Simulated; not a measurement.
# Calculated records

```json
{"subject": "B2Ru (Pmmn): Migdal–Eliashberg transition temperature", "lattice_ang": [[2.8504, 0.0, 0.0], [0.0, 4.6244, 0.0], [0.0, 0.0, 4.0241]], "atoms": [["B", 1.0, 0.804, 0.3625], ["B", 1.0, 0.196, 0.3625], ["B", 0.5, 0.304, 0.6375], ["B", 0.5, 0.696, 0.6375], ["Ru", 0.0, 0.0, 0.8485], ["Ru", 0.5, 0.5, 0.1515]], "method": "DFT PBEsol, scalar-relativistic, plane waves, PAW", "program": "unnamed code", "settings_of_one_run": "cutoff 420 eV, 9×6×8 k-mesh, Methfessel-Paxton occupations, smearing width 0.2 eV, 16×8×12 scattering mesh, 3×2×2 q-mesh", "cost": "4 runs, 90 s in all on 1 × NVIDIA GB200 with 16 threads of Arm Neoverse V2, shared host (the runs of this entry)", "notes": "The program’s warnings: phonon interpolation lacks quadrupole term. The resistivity is not converged: the component that moves most changes by 123 % between the two finest meshes at 300 K. By the run’s own test λ is not converged in the fine mesh: it moves by 9 % between the two finest. The run’s transport test calls it not converged in the mesh; ρ(300 K) moves by 123 % in the component that moves most. μ* is a typed number, phonons are harmonic, and spin fluctuations are left out; at μ* = 0.13 McMillan’s formula turns 1 % in λ into about 8.2 % in Tc.", "results": {"meshes": "q 3×2×2, k 9×6×8, scattering 16×8×12", "coupling_constant_lambda": "0.389", "log_mean_phonon_energy_omega_log": "30.4 meV", "allen_dynes_tc_at_mu_star_0p1": "1.27 K", "allen_dynes_tc_at_mu_star_0p13": "0.52 K", "anisotropic_eliashberg_tc_at_mu_star_0p1": "1.87 K", "anisotropic_eliashberg_tc_at_mu_star_0p13": "1 K"}}
```

[Logs are printed without paths, hosts, clocks, repeated set-up lines and the standing remarks that a program may print on its own settings, such as how far it seeks lower states.]

[Hosts, paths, dates, database ids (printed as entryN), source tags and the programs' standing remarks are cut or masked in the printed files.]
